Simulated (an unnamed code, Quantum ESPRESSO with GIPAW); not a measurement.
# From a shielding tensor to span, skew and asymmetry: 19F in MgF2

A GIPAW calculation (PBEsol, plane-wave PAW, Quantum ESPRESSO with GIPAW in a patched development version; no macroscopic shape term) gives this shielding tensor, in ppm and Cartesian axes, for one F site of MgF2 (atom 3; bound to Mg2; site symmetry 2/m):

```
    377.20        0.00        0.00
      0.00      424.15      -32.93
      0.00      -33.19      393.35
```

The cell is the Imma form of a database entry, atoms relaxed, static and at 0 K.

Shifts follow from reference lines fitted to measured solids with this functional and these files. 19F: δ = (91.3 − σ) / 1.246, zero at CFCl3, fitted to 13 measured values, from BaF2, BaLiF3, CdF2, InF3, K3YF6, KF, LiF, NaF and YF3 and others, with a scatter of 7.0 ppm r.m.s. (this compound left out) (CaF2, LaF3 and ScF3 fall off this line, as semilocal functionals put their cations' empty d or f shells too low, and are left out), on σ without the shape term. Kinds of site that fitted badly were split off after the misses were seen, so the scatter is that of the points kept.

**Task.** Find the isotropic shielding, the principal values, span and skew, and the reduced anisotropy and asymmetry, and turn them into shifts.

1. The isotropic value is a third of the trace: (377.20 + 424.15 + 393.35) / 3 = 398.2 ppm.

2. Line positions depend to first order on the symmetric part alone, (σ + σᵀ)/2. The antisymmetric part, at most 0.1 ppm here, drops out. Less the isotropic value, the symmetric part is

```
    -21.03        0.00        0.00
      0.00       25.92      -33.06
      0.00      -33.06       -4.88
```

3. For this traceless matrix D, let p = tr(D²)/6 = 554.0 and q = det(D)/2 = 12825. With φ = arccos(q / p^(3/2)) / 3 = 3.46°, the eigenvalues are 2√p cos(φ + 120°·m): 47.0, -21.0 and -26.0. So σ11 = 372.3, σ22 = 377.2 and σ33 = 445.2 ppm.

4. Span Ω = σ33 − σ11 = 72.9 ppm. Skew κ = 3(σ_iso − σ22)/Ω = 0.87.

5. In the Haeberlen order, zz is the value farthest from σ_iso (445.2), yy the nearest (377.2). The reduced anisotropy is σ_zz − σ_iso = 47.0 ppm and η = (σ_yy − σ_xx)/(σ_zz − σ_iso) = 0.10.

6. On the shift scale δ = (91.3 − σ) / 1.246: δ_iso = -246.4 ppm, δ11 = -225.6, δ22 = -229.5, δ33 = -284.1 ppm. From the shielding alone, a static powder pattern of a rigid site has its edges at δ11 and δ33 and its peak at δ22; dipolar couplings among these abundant spins would blur it. The line's scatter, 7.0 ppm, is the least error to expect on δ_iso. The slope was fitted to isotropic values, so its use on principal values is an assumption.

Measured cost of this study's runs, whether or not they are used above (PBEsol, MgF2, 6 atoms, k-mesh 5×5×5, cutoff 65 Ry), all on 4 MPI ranks of Arm Neoverse V1, shared host:

| program | run | wall time |
| --- | --- | --- |
| Quantum ESPRESSO | SCF | 36 s |
| Quantum ESPRESSO's gipaw.x | NMR shieldings | 14 min |

Each time is that of one step. Some steps read the files of earlier runs, which need not all be listed here.

[Banner, clock, file and message-heading lines were taken out of the pw.x and gipaw.x logs.]

[Logs are printed without paths, hosts, clocks, repeated set-up lines and the standing remarks that a program may print on its own settings, such as how far it seeks lower states.]

[Hosts, paths, dates, database ids (printed as entryN), source tags and the programs' standing remarks are cut or masked in the printed files.]

[This study's Quantum ESPRESSO runs used a patched development version (8.0dev).]
